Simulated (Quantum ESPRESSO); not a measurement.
## PrTl3: parallel and opposed starts

Does PrTl3 prefer parallel or opposed moments, or none?

Calculated with Quantum ESPRESSO 7.5; PBE with U = 6 eV on Pr f (atomic projectors); plane waves with SSSP 1.3 efficiency PBE potentials, no spin-orbit coupling.

## 1. Set-up

It takes space group Pm-3m (No. 221, cubic). Conventional cell: a = 4.752 Å, b = 4.752 Å, c = 4.752 Å, α = 90.00°, β = 90.00°, γ = 90.00°. Nearest to Pr lie 12 Tl at 3.36 Å. Nearest to Tl lie 4 Pr at 3.36 Å and 8 Tl at 3.36 Å. Farther neighbours are not listed.

Structure file:

```cif
data_structure
_symmetry_space_group_name_H-M 'Pm-3m'
_symmetry_Int_Tables_number 221
_cell_length_a 4.7520
_cell_length_b 4.7520
_cell_length_c 4.7520
_cell_angle_alpha 90.000
_cell_angle_beta 90.000
_cell_angle_gamma 90.000
_cell_volume 107.31
loop_
_atom_site_label
_atom_site_type_symbol
_atom_site_symmetry_multiplicity
_atom_site_Wyckoff_symbol
_atom_site_fract_x
_atom_site_fract_y
_atom_site_fract_z
_atom_site_occupancy
Pr1 Pr 1 a 0.00000 0.00000 0.00000 1
Tl1 Tl 3 c 0.00000 0.50000 0.50000 1
```

The cell comes from the Crystallography Open Database.

## 2. Run 1, typed as ferro +

The signs are those of the starting moments on the seeded atoms, the atoms that are given a moment.

Contents of pw.in:

```
&CONTROL
  calculation = 'scf'
  prefix = 'pwscf'
  outdir = './tmp'
  pseudo_dir = './pseudo'
  disk_io = 'nowf'
  tprnfor = .true.
  tstress = .true.
/
&SYSTEM
  ibrav = 0
  nat = 4
  ntyp = 2
  ecutwfc = 45
  ecutrho = 360
  nbnd = 36
  occupations = 'smearing'
  smearing = 'fd'
  degauss = 0.00734986
  nspin = 2
  starting_magnetization(1) = 0.1538
  starting_magnetization(2) = 0
/
&ELECTRONS
  conv_thr = 4d-11
  electron_maxstep = 150
  mixing_beta = 0.3
/
ATOMIC_SPECIES
Pr    140.9077 Pr.paw.z_13.atompaw.wentzcovitch.v1.2.upf
Tl    204.3800 Tl_pbe_v1.2.uspp.F.UPF
CELL_PARAMETERS angstrom
   4.7520000000    0.0000000000    0.0000000000
   0.0000000000    4.7520000000    0.0000000000
   0.0000000000    0.0000000000    4.7520000000
ATOMIC_POSITIONS crystal
Pr      0.0000000000    0.0000000000    0.0000000000
Tl      0.0000000000    0.5000000000    0.5000000000
Tl      0.5000000000    0.0000000000    0.5000000000
Tl      0.5000000000    0.5000000000    0.0000000000
K_POINTS automatic
6 6 6 0 0 0
HUBBARD {atomic}
U Pr-4f 6.0000
```

Started as:

```console
OMP_NUM_THREADS=1 mpirun -n 4 pw.x -nk 4 -in pw.in > pw.out
```

Output:

```text
Program PWSCF v.7.5 starts

     file Pr.paw.z_13.atompaw.wentzcovitch.v1.2.upf: wavefunction(s)  6S 0P 5D 0D 0F renormalized
     Message from routine setup:
     using ibrav=0 with symmetry is DISCOURAGED, use correct ibrav instead

     K-points division:     npool     =       4
     Subspace diagonalization in iterative solution of the eigenvalue problem:

     G-vector sticks info
     --------------------
     sticks:   dense  smooth     PW     G-vecs:    dense   smooth      PW
     Sum        2313    1153    349                83599    29423    4801

     Using Slab Decomposition

     bravais-lattice index     =            0
     lattice parameter (alat)  =       8.9800  a.u.
     unit-cell volume          =     724.1456 (a.u.)^3
     number of atoms/cell      =            4
     number of atomic types    =            2
     number of electrons       =        52.00
     number of Kohn-Sham states=           36
     kinetic-energy cutoff     =      45.0000  Ry
     charge density cutoff     =     360.0000  Ry
     scf convergence threshold =      4.0E-11
     mixing beta               =       0.3000
     number of iterations used =            8  plain     mixing
     Exchange-correlation= SLA  PW   PBE  PBE
                           (   1   4   3   4   0   0   0)
     Hubbard projectors: atomic
     Hubbard parameters of DFT+U (Dudarev formulation) in eV:
     U(Pr-4f) =  6.0000

     Internal variables: lda_plus_u =T, lda_plus_u_kind = 0

     Internal variables: orbital_resolved =F, hub_pot_fix =F, apply_U = F

     celldm(1)=   8.979979  celldm(2)=   0.000000  celldm(3)=   0.000000
     celldm(4)=   0.000000  celldm(5)=   0.000000  celldm(6)=   0.000000

     crystal axes: (cart. coord. in units of alat)
               a(1) = (   1.000000   0.000000   0.000000 )
               a(2) = (   0.000000   1.000000   0.000000 )
               a(3) = (   0.000000   0.000000   1.000000 )

     reciprocal axes: (cart. coord. in units 2 pi/alat)
               b(1) = (  1.000000  0.000000  0.000000 )
               b(2) = (  0.000000  1.000000  0.000000 )
               b(3) = (  0.000000  0.000000  1.000000 )

     PseudoPot. # 1 for Pr read from file:
     Pr.paw.z_13.atompaw.wentzcovitch.v1.2.upf
     Pseudo is Projector augmented-wave + core cor, Zval = 13.0
     Generated using ATOMPAW code
     Shape of augmentation charge: BESSEL
     Using radial grid of 1103 points,  8 beta functions with:
                l(1) =   0
                l(2) =   0
                l(3) =   1
                l(4) =   1
                l(5) =   2
                l(6) =   2
                l(7) =   3
                l(8) =   3
     Q(r) pseudized with 0 coefficients

     PseudoPot. # 2 for Tl read from file:
     Tl_pbe_v1.2.uspp.F.UPF
     Pseudo is Ultrasoft + core correction, Zval = 13.0
     Generated by new atomic code, or converted to UPF format
     Using radial grid of  899 points,  6 beta functions with:
                l(1) =   0
                l(2) =   0
                l(3) =   1
                l(4) =   1
                l(5) =   2
                l(6) =   2
     Q(r) pseudized with  6 coefficients,  rinner =    1.100   1.100   1.100
                                                       1.100   1.100

     atomic species   valence    mass     pseudopotential
     Pr               13.00   140.90770     Pr( 1.00)
     Tl               13.00   204.38000     Tl( 1.00)

     Starting magnetic structure
     atomic species   magnetization
     Pr              0.154
     Tl              0.000

     48 Sym. Ops., with inversion, found

   Cartesian axes

     site n.     atom                  positions (alat units)
         1        Pr     tau(   1) = (   0.0000000   0.0000000   0.0000000  )
         2        Tl     tau(   2) = (   0.0000000   0.5000000   0.5000000  )
         3        Tl     tau(   3) = (   0.5000000   0.0000000   0.5000000  )
         4        Tl     tau(   4) = (   0.5000000   0.5000000   0.0000000  )

     number of k points=    20  Fermi-Dirac smearing, width (Ry)=  0.0073
                       cart. coord. in units 2pi/alat
        k(    1) = (   0.0000000   0.0000000   0.0000000), wk =   0.0046296
        k(    2) = (   0.0000000   0.0000000   0.1666667), wk =   0.0277778
        k(    3) = (   0.0000000   0.0000000   0.3333333), wk =   0.0277778
        k(    4) = (   0.0000000   0.0000000  -0.5000000), wk =   0.0138889
        k(    5) = (   0.0000000   0.1666667   0.1666667), wk =   0.0555556
        [... 15 further k-points ...]

     Dense  grid:    83599 G-vectors     FFT dimensions: (  60,  60,  60)

     Smooth grid:    29423 G-vectors     FFT dimensions: (  40,  40,  40)

     Check: negative core charge=   -0.000002
     Generating pointlists ...
     new r_m :   0.2917 (alat units)  2.6193 (a.u.) for type    1
     new r_m :   0.2917 (alat units)  2.6193 (a.u.) for type    2

     Initial potential from superposition of free atoms

     starting charge      51.9780, renormalised to      52.0000

     negative rho (up, down):  7.395E-02 7.413E-02

     STARTING HUBBARD OCCUPATIONS:

     =================== HUBBARD OCCUPATIONS ===================
     ------------------------ ATOM    1 ------------------------
     Tr[ns(  1)] (up, down, total) =   2.00000  0.00000  2.00000
     Atomic magnetic moment for atom   1 =   2.00000
     [... lines left out ...]
     Number of occupied Hubbard levels =    2.0000

     Atomic wfc used for Hubbard projectors are NOT orthogonalized

     Starting wfcs are   59 randomized atomic wfcs
     Checking if some PAW data can be deallocated...

     Self-consistent Calculation

     iteration #  1     ecut=    45.00 Ry     beta= 0.30
     Davidson diagonalization with overlap
     ethr =  1.00E-02,  avg # of iterations =  1.9

     =================== HUBBARD OCCUPATIONS ===================
     ------------------------ ATOM    1 ------------------------
     Tr[ns(  1)] (up, down, total) =   1.96532  0.03473  2.00004
     Atomic magnetic moment for atom   1 =   1.93059
     [... lines left out ...]
     Number of occupied Hubbard levels =    2.0000

     Threshold (ethr) on eigenvalues was too large:
     Diagonalizing with lowered threshold

     Davidson diagonalization with overlap
     ethr =  2.38E-04,  avg # of iterations =  3.9

     negative rho (up, down):  7.500E-02 7.496E-02

     total energy              =    -942.94620049 Ry
     estimated scf accuracy    <       0.13273231 Ry

     total magnetization       =     2.10 Bohr mag/cell
     absolute magnetization    =     2.20 Bohr mag/cell

     iteration #  2     ecut=    45.00 Ry     beta= 0.30
     Davidson diagonalization with overlap
     ethr =  2.55E-04,  avg # of iterations =  2.0

     negative rho (up, down):  7.522E-02 7.515E-02

     total energy              =    -943.00745595 Ry
     estimated scf accuracy    <       0.36973947 Ry

     total magnetization       =     2.72 Bohr mag/cell
     absolute magnetization    =     2.80 Bohr mag/cell

     iteration #  3     ecut=    45.00 Ry     beta= 0.30
     Davidson diagonalization with overlap
     ethr =  2.55E-04,  avg # of iterations =  1.0

     negative rho (up, down):  7.570E-02 7.552E-02

     total energy              =    -943.05888661 Ry
     estimated scf accuracy    <       0.17548058 Ry

     total magnetization       =     2.40 Bohr mag/cell
     absolute magnetization    =     2.49 Bohr mag/cell

     [... further iterations left out ...]

     iteration # 17     ecut=    45.00 Ry     beta= 0.30
     Davidson diagonalization with overlap
     ethr =  9.92E-11,  avg # of iterations =  1.6

     negative rho (up, down):  7.841E-02 7.771E-02

     total energy              =    -943.22067548 Ry
     estimated scf accuracy    <          9.2E-09 Ry

     total magnetization       =     2.81 Bohr mag/cell
     absolute magnetization    =     2.88 Bohr mag/cell

     iteration # 18     ecut=    45.00 Ry     beta= 0.30
     Davidson diagonalization with overlap
     ethr =  1.77E-11,  avg # of iterations =  5.1

     negative rho (up, down):  7.841E-02 7.771E-02

     total energy              =    -943.22067548 Ry
     estimated scf accuracy    <          8.7E-10 Ry

     total magnetization       =     2.81 Bohr mag/cell
     absolute magnetization    =     2.88 Bohr mag/cell

     iteration # 19     ecut=    45.00 Ry     beta= 0.30
     Davidson diagonalization with overlap
     ethr =  1.66E-12,  avg # of iterations =  7.3

     negative rho (up, down):  7.841E-02 7.771E-02

     total energy              =    -943.22067548 Ry
     estimated scf accuracy    <          6.9E-11 Ry

     total magnetization       =     2.81 Bohr mag/cell
     absolute magnetization    =     2.88 Bohr mag/cell

     iteration # 20     ecut=    45.00 Ry     beta= 0.30
     Davidson diagonalization with overlap
     ethr =  1.33E-13,  avg # of iterations =  5.9

     negative rho (up, down):  7.841E-02 7.771E-02

     Magnetic moment per site  (integrated on atomic sphere of radius R)
     atom   1 (R=0.292)  charge= 11.0574  magn=  2.6064
     atom   2 (R=0.292)  charge= 11.9104  magn=  0.0153
     atom   3 (R=0.292)  charge= 11.9104  magn=  0.0153
     atom   4 (R=0.292)  charge= 11.9104  magn=  0.0153

     End of self-consistent calculation

     =================== HUBBARD OCCUPATIONS ===================
     ------------------------ ATOM    1 ------------------------
     Tr[ns(  1)] (up, down, total) =   2.64870  0.02023  2.66893
     Atomic magnetic moment for atom   1 =   2.62846
     [... lines left out ...]
     Number of occupied Hubbard levels =    2.6689

     [... lines left out ...]
     the Fermi energy is    12.5124 ev

!    total energy              =    -943.22067548 Ry
     estimated scf accuracy    <          2.6E-11 Ry
     smearing contrib. (-TS)   =      -0.00611430 Ry
     internal energy E=F+TS    =    -943.21456118 Ry

     The total energy is F=E-TS. E is the sum of the following terms:
     one-electron contribution =     -54.05822713 Ry
     hartree contribution      =      74.32528247 Ry
     xc contribution           =    -198.83491362 Ry
     ewald contribution        =    -345.14188946 Ry
     Hubbard energy            =       0.07679669 Ry
     one-center paw contrib.   =    -419.58161013 Ry

     total magnetization       =     2.81 Bohr mag/cell
     absolute magnetization    =     2.88 Bohr mag/cell

     convergence has been achieved in  20 iterations

     negative rho (up, down):  7.841E-02 7.771E-02

     Forces acting on atoms (cartesian axes, Ry/au):

     atom    1 type  1   force =     0.00000000    0.00000000    0.00000000
     atom    2 type  2   force =     0.00000000    0.00000000    0.00000000
     atom    3 type  2   force =     0.00000000    0.00000000    0.00000000
     atom    4 type  2   force =     0.00000000    0.00000000    0.00000000

     Total force =     0.000000     Total SCF correction =     0.000000

     Computing stress (Cartesian axis) and pressure

     negative rho (up, down):  7.841E-02 7.771E-02
          total   stress  (Ry/bohr**3)                   (kbar)     P=       50.97
   0.00034650   0.00000000   0.00000000           50.97        0.00        0.00
   0.00000000   0.00034650   0.00000000            0.00       50.97        0.00
   0.00000000   0.00000000   0.00034650            0.00        0.00       50.97

=------------------------------------------------------------------------------=
   JOB DONE.
=------------------------------------------------------------------------------=
```

Run time: 74 s. Hardware: 4 MPI ranks of AMD EPYC 9R14 (Zen 4), shared host; peak memory 1.3 GiB; 4.9 min of CPU time.

Spin moment in the atom's sphere by atom:

| atom | spin moment in the atom's sphere (μB) |
| --- | --- |
| Pr1 | 2.61 |
| Tl2 | 0.02 |
| Tl3 | 0.02 |
| Tl4 | 0.02 |

Read from the output:

```
smearing term TS       : 0.08319 eV
pressure               : 5.097 GPa
magnetization          : 2.81 μB
absolute magnetization : 2.879 μB
final state            : ferromagnetic
```

(Part 1 of 3 ends here.)

[Logs and program files are shortened in this print: banners, set-up blocks, solver, clock and traceback lines can be left out without a mark of their own.]

[Logs are printed without paths, hosts, clocks, repeated set-up lines and the standing remarks that a program may print on its own settings, such as how far it seeks lower states.]

[Hosts, paths, dates, database ids (printed as entryN), source tags and the programs' standing remarks are cut or masked in the printed files.]

[Where a cell is said to come from a database of computed structures, the database is the Materials Project.]
